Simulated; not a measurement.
## Quasiparticle gap of SiO2 (I2_12_12_1)

How far does one-shot GW move the LDA gap of SiO2 (I2_12_12_1)?

Calculated with an electronic-structure code; LDA, then G0W0 on it, plane waves, PAW.

## (1) Set-up

The structure is orthorhombic, space group I2_12_12_1 (No. 24). Conventional cell: a = 4.115 Å, b = 4.420 Å, c = 15.572 Å, α = 90.00°, β = 90.00°, γ = 90.00°. Nearest to Si lie 4 O at 1.62 to 1.63 Å. Si has 4 O at 1.62 to 1.64 Å nearest. Nearest to O lie 2 Si at 1.62 to 1.63 Å. Nearest to O lie 2 Si at 1.62 Å. Nearest to O lie 2 Si at 1.64 Å. Farther neighbours and most contacts between anions are not listed.

Coordinates:

```cif
data_structure
_symmetry_space_group_name_H-M 'I2_12_12_1'
_symmetry_Int_Tables_number 24
_cell_length_a 4.1154
_cell_length_b 4.4201
_cell_length_c 15.5724
_cell_angle_alpha 90.000
_cell_angle_beta 90.000
_cell_angle_gamma 90.000
_cell_volume 283.27
loop_
_atom_site_label
_atom_site_type_symbol
_atom_site_symmetry_multiplicity
_atom_site_Wyckoff_symbol
_atom_site_fract_x
_atom_site_fract_y
_atom_site_fract_z
_atom_site_occupancy
Si1 Si 4 c 0.50000 0.75000 0.81079 1
Si2 Si 4 c 0.00000 0.25000 0.56276 1
O1 O 8 d 0.23953 0.07196 0.62843 1
O2 O 4 a 0.32942 0.50000 0.75000 1
O3 O 4 b 0.25000 0.56306 0.00000 1
```

Geometry: measured cell, ions relaxed with LDA. The runs that relaxed it are not among those shown. The default PAW set here is soft_2. Its files were made with PBE.

## (2) Bands along the symmetry lines

Levels along a band path and on the mesh show where this functional puts the band edges.

This step: DFT, LDA, plane waves, PAW.

input.yaml reads:

```yaml
crystal:
  lattice:
    - [-2.0577, 2.21005, 7.7862]
    - [2.0577, -2.21005, 7.7862]
    - [2.0577, 2.21005, -7.7862]
  atoms:
    - { symbol: Si, position: [0.5607858693, 0.8107858693, 0.75] }
    - { symbol: Si, position: [0.9392141307, 0.6892141307, 0.25] }
    - { symbol: Si, position: [0.8127630791, 0.0627630791, 0.75] }
    - { symbol: Si, position: [0.6872369209, 0.4372369209, 0.25] }
    - { symbol: O, position: [0.7003955858, 0.3679637432, 0.8114894921] }
    - { symbol: O, position: [0.0564742511, 0.8889060937, 0.6885105079] }
    - { symbol: O, position: [0.7996044142, 0.6110939063, 0.6675681574] }
    - { symbol: O, position: [0.4435257489, 0.1320362568, 0.8324318426] }
    - { symbol: O, position: [0.25, 0.5794193616, 0.3294193616] }
    - { symbol: O, position: [0.75, 0.9205806384, 0.1705806384] }
    - { symbol: O, position: [0.5630635597, 0.75, 0.3130635597] }
    - { symbol: O, position: [0.9369364403, 0.25, 0.1869364403] }
kpoints:
  mp_grid: { grid: [8, 8, 8] }
  band_path:
    path:
      - [[0.0, 0.0, 0.0], [0.5, 0.5, -0.5], [0.26746035, 0.73253965, -0.26746035]]
      - [[-0.26746035, 0.26746035, 0.26746035], [0.0, 0.0, 0.0], [0.27014156, -0.27014156, 0.27014156]]
      - [[0.72985844, 0.27014156, -0.27014156], [0.5, 0.5, -0.5]]
      - [[0.0, 0.0, 0.0], [0.0, 0.5, 0.0], [0.25, 0.25, 0.25], [0.5, 0.0, 0.0], [0.0, 0.0, 0.0], [0.0, 0.0, 0.5], [0.25, 0.25, 0.25]]
    npoints: 10
hamiltonian:
  xc: lda
scf:
  occupations: { method: fermi_dirac, width: 0.02 }
  n_extra_bands: 8
output:
  eigenvalues: true
```

Launch:

```
dft run input.yaml --threads 16 --pin off --max-ram 92160MiB --backend cuda --events-out ev --progress --plain --runs-dir out --devices 1 --max-vram 157GiB
```

Numbers of over 12 decimals in the logs are rounded to 6 here.

Log:

```text
basis.fft_grid_basis auto: the FFT boxes are laid along the combinations [[1, 0, 1], [0, 1, 1], [0, 0, 1]] of the cell's own vectors, 4.420, 4.115 and 8.351 Å long. The dense box has 30×30×60 points. Along the cell's own vectors, as sized, it would have 60×60×60, 4.00 times as many. Of the 4 symmetry operations that the crystal satisfies within crystal.symmetry.tolerance (time reversal apart; of a slab, those that ke [...]
scf.n_extra_bands = 8 over 32 filled bands (N_el = 64.0): the run solves 40 bands
GPUs: using 1 of 1 available (devices: 1).
Engine: dft, aarch64-unknown-linux-gnu
Pseudopotentials: kind: paw
Pseudopotential: Si, paw, valence charge 4, recommended cutoff 420 eV (normal), Si.paw
Pseudopotential: O, paw, valence charge 6, recommended cutoff 420 eV (normal), O.paw
Functional definition: SPW92
  exchange = slater_x
  correlation = pw_c
device memory: the entry about to start is reckoned to put 6.4 GiB on a device that reports 182.5 GiB free (of which the cap on the GPU budget leaves the run 157.0 GiB)
GPU FFT provider: cuFFT
GPU libraries: cuBLAS 13.8.1, cuFFT 12.4.0, cuSOLVER 12.3.2
GPU matrix products: emulated (plane waves: as basis.precision tells), large ones in fixed point in workspaces of 1.00 GiB
Crystal: 12 atoms, lattice volume = 141.635 Å³
Basis set: ecut = 420 eV, 2739 PW (Γ), FFT grids on a1+a3, a2+a3, a3
Bands: 40, of which v1, the nominal top of the filled ones, is band 32 counted from 1 (31 counted from 0)
Symmetry: 4 space group operations
Space group: I212121 (ITA 24), of the structure as read, at distance tolerance 5.2e-5 Å
k-points: 95 of 512 (time reversal used)
Non-local potential: Si, projectors of the file, l = 0: 2, l = 1: 2, l = 2: 2
Non-local potential: O, projectors of the file, l = 0: 2, l = 1: 2, l = 2: 1
PAW form: soft (Blöchl's): semilocal exchange-correlation on the pseudo side does not see the compensation charge
PAW frozen core: Si, regenerated for the run's functional, and the local potential with it (the file was generated under x = pbe(κ = 0.804, μ = 0.219515), c = pbe(β = 0.066725))
PAW frozen core: O, regenerated for the run's functional, and the local potential with it (the file was generated under x = pbe(κ = 0.804, μ = 0.219515), c = pbe(β = 0.066725))
PAW one-centre angular grid: Si, 110 points (default); XC on 64 Gauss nodes
PAW one-centre angular grid: O, 110 points (default); XC on 64 Gauss nodes
Initial density: superposition of atomic densities (neutral atoms: chi_scale 0, normalization atom), corrected by the library's trained network
Initial wavefunctions: pseudopotential atomic-orbital guess
GPU buffer pool allocated for 54000 grid points (all kernels)
GPU transforms: local potential and band sums: pruned to the plane-wave sphere, on 30×27×60
Functional: x = slater, c = lda
SCF iter   1: F=—  HF=-6889.064807 eV  |F-HF|=—  |Δ(HF+E_count)|=         —  Δρ=1.40e-2  dr2=2.46e-1  ethr=1.77e-3  ⟨swp⟩=8.9  Hψ=20642  notcnv=0
preconditioner: auto → Resta (q_TF=auto, 2.390 Å⁻¹)  ε∞=3.6  [insulator: Δε(μ)=5.222 eV  Ē_g=15.363 eV  σ=0.020 eV  W_gap=1.00  n_scr=32 (ndim 8)  ℏωp=25.0 eV  f_vac=0.102  D(μ)=0.00/eV (n_scr^D=0)  ε∞_Penn≈3.6]
SCF iter   2: F=—  HF=-6888.994144 eV  |F-HF|=—  |Δ(HF+E_count)|=   7.07e-2  Δρ=3.71e-3  dr2=8.01e-3  ethr=3.84e-4  ⟨swp⟩=2.2  Hψ=7280  notcnv=0  defer=254
SCF iter   3: F=—  HF=-6888.992354 eV  |F-HF|=—  |Δ(HF+E_count)|=   1.79e-3  Δρ=1.80e-3  dr2=2.81e-3  ethr=1.25e-5  ⟨swp⟩=2.0  Hψ=4993  notcnv=0  defer=254
SCF iter   4: F=—  HF=-6888.991613 eV  |F-HF|=—  |Δ(HF+E_count)|=   7.40e-4  Δρ=2.04e-4  dr2=6.38e-5  ethr=4.38e-6  ⟨swp⟩=2.0  Hψ=5982  notcnv=0  defer=254
SCF iter   5: F=—  HF=-6888.991668 eV  |F-HF|=—  |Δ(HF+E_count)|=   5.50e-5  Δρ=1.79e-4  dr2=3.37e-5  ethr=9.97e-8  ⟨swp⟩=2.0  Hψ=6691  notcnv=0  defer=254
SCF iter   6: F=—  HF=-6888.991661 eV  |F-HF|=—  |Δ(HF+E_count)|=   7.39e-6  Δρ=2.33e-5  dr2=6.31e-7  ethr=5.26e-8  ⟨swp⟩=2.0  Hψ=6004  notcnv=0  defer=254
SCF iter   7: F=-6888.991661 eV  HF=-6888.991661 eV  |F-HF|=6.70e-9  |Δ(HF+E_count)|=   1.47e-7  Δρ=7.48e-6  dr2=6.49e-8  ethr=1.56e-10  ⟨swp⟩=9.7  Hψ=13900  notcnv=0
SCF 1 converged in 7 iterations: F = -6888.991661 eV  dr2 = 6.49e-8
  greatest PAW one-centre occupation: 0.860 electrons in one spin orbital (limit 2), on the O atom at site 7 (counted from 0), in its partial waves of l = 0
device memory: the entry about to start is reckoned to put 7.2 GiB on a device that reports 182.5 GiB free (of which the cap on the GPU budget leaves the run 157.0 GiB)
NSCF: frozen V_eff on 114 k-points, pencils in batches of 32, up to order 176
SCF converged after 7 iterations
Free energy (F): -6888.991661 eV
Harris-Foulkes:  -6888.991661 eV  (|F-HF|=6.70e-9)
Internal energy: -6888.991661 eV  (E = F + TS)
E sigma→0 (E₀):  -6888.991661 eV
Fermi energy:    5.511520 eV
--- Per-component energies (eV) ---
  E_band       = -247.731791
  E_kinetic    = 1601.060462
  E_local      = -3787.458488  (includes V_loc(G=0)·N_el)
  E_nonlocal   = 501.509716
  E_hartree    = 1347.426267
  E_xc         = -804.763801
  E_vxc        = -941.962961  (∫ρ·V_xc dr)
  E_paw        = -3130.136447  (= ΣΔE_a)
  E_vpaw       = -315.756904  (= ΣTr[D̂ρ^β])
  E_aug_tail   = 0.020915  (compensation charges beyond the density's cutoff)
  E_ewald      = -2617.762981
  E_core_change = 1.112695  (= ΣΔE_core)
  E_smearing   = -0.000000  (= −TS)
  E_closure    = -0.000000  (closes the sum)
  Σ components = -6888.991661   (vs F -6888.991661, Δ=0.00e0)
--- Band table (eV; the first three rows and the last of 95) ---
  k-point 0: bands = [... 28 lower, 2.3960, 2.5737, 2.6100, 2.7179, 8.1617, 10.3036, 10.3906, 11.1604, ... 4 higher]
  k-point 1: bands = [... 28 lower, 2.3414, 2.5390, 2.5994, 2.6945, 8.6368, 10.4966, 10.6537, 11.2376, ... 4 higher]
  k-point 2: bands = [... 28 lower, 2.2867, 2.4609, 2.6522, 2.6933, 9.7493, 10.7572, 11.3284, 11.5932, ... 4 higher]
  k-point 94: bands = [... 28 lower, 2.4151, 2.5668, 2.5882, 2.7385, 8.9876, 9.7181, 10.1338, 10.6040, ... 4 higher]
```

Elapsed: 2 s, on 1 × NVIDIA GB200 with 16 threads of Arm Neoverse V2, shared host; peak memory 1.1 GiB; 4.1 s of CPU time.

The column dr2 measures how far the density is from self-consistency, as an energy; F and HF (Harris–Foulkes) agree once it is small.

Numbers from this step:

| Item | Value |
| --- | --- |
| filled bands | 32 |
| gap | 5.383 eV |
| valence top at | k = (0.000, 0.000, 0.450) |
| conduction bottom at | Γ |
| least direct gap | 5.444 eV |

Over mesh and path the gap is 5.383 eV, from k = (0.000, 0.000, 0.450) to k = Γ. The least direct gap found is 5.444 eV, at k = Γ. On the 8×8×8 mesh alone the same run gives 5.386 eV, so that mesh misses an edge of LDA: 5.386 − 5.383 = +0.003 eV.

The electronic bands at the labelled points (eV, zero at the top of the highest nominally filled band):

```csv
point,band 29,band 30,band 31,band 32,band 33,band 34,band 35,band 36
Γ,-0.38,-0.20,-0.17,-0.06,5.38,7.53,7.61,8.38
halfway,-0.36,-0.26,-0.10,-0.08,5.69,7.46,7.47,7.95
X,-0.36,-0.21,-0.19,-0.04,6.21,6.94,7.36,7.83
halfway,-0.43,-0.25,-0.21,-0.12,6.86,7.31,7.83,8.05
F2,-0.41,-0.36,-0.09,-0.06,7.98,8.16,8.30,8.99
jump to Σ0,-0.41,-0.36,-0.09,-0.06,7.98,8.16,8.30,8.99
halfway,-0.54,-0.35,-0.11,-0.11,6.51,7.94,8.45,8.53
Γ,-0.38,-0.20,-0.17,-0.06,5.38,7.53,7.61,8.38
halfway,-0.44,-0.30,-0.15,-0.09,6.21,7.77,8.09,8.57
Y0,-0.68,-0.41,-0.20,-0.06,7.20,7.70,8.48,8.57
jump to U0,-0.68,-0.41,-0.20,-0.06,7.20,7.70,8.48,8.57
halfway,-0.44,-0.29,-0.21,-0.03,6.60,7.47,7.50,8.10
X,-0.36,-0.21,-0.19,-0.04,6.21,6.94,7.36,7.83
jump to Γ,-0.38,-0.20,-0.17,-0.06,5.38,7.53,7.61,8.38
halfway,-0.52,-0.33,-0.14,-0.10,6.44,7.85,8.28,8.39
R,-0.40,-0.33,-0.16,-0.02,8.02,8.09,8.50,8.83
halfway,-0.34,-0.28,-0.11,-0.02,8.13,8.35,8.81,8.88
W,-0.24,-0.24,-0.03,-0.03,8.30,8.30,9.27,9.27
halfway,-0.42,-0.36,-0.12,-0.06,7.82,7.88,8.95,9.06
S,-0.63,-0.43,-0.19,-0.07,7.18,7.70,8.58,8.69
halfway,-0.42,-0.33,-0.13,-0.10,6.17,7.71,8.02,8.42
Γ,-0.38,-0.20,-0.17,-0.06,5.38,7.53,7.61,8.38
halfway,-0.49,-0.32,-0.13,-0.08,6.97,7.98,8.55,8.81
T,-0.32,-0.21,-0.05,-0.01,8.27,8.32,9.24,9.36
halfway,-0.28,-0.22,-0.05,-0.02,8.28,8.31,9.25,9.33
W,-0.24,-0.24,-0.03,-0.03,8.30,8.30,9.27,9.27
```

[end of part 1 of 2]

[Paths, hosts, dates, memory and timing lines, banners, echoed tables and standing remarks are left out of the program output.]

[Logs are printed without paths, hosts, clocks, repeated set-up lines and the standing remarks that a program may print on its own settings, such as how far it seeks lower states.]

[Runs of the session that timed out or met a known fault of the program may be left out.]

[Cells called generated may have been cut or substituted from an entry of the Crystallography Open Database or the Materials Project.]

[Hosts, paths, dates, database ids (printed as entryN), source tags and the programs' standing remarks are cut or masked in the printed files.]

[Where an RPA ε∞ is given, it is that of the G0W0 mesh and is not shown converged in it. Names of k-points follow the symmetry that the program found, which can be lower than the space group named. Band edges on a path are those of the sampled points; other points can move an edge, and change direct to indirect where valleys lie close.]

[Hybrid gaps are those of their k-mesh and are not shown converged in it.]
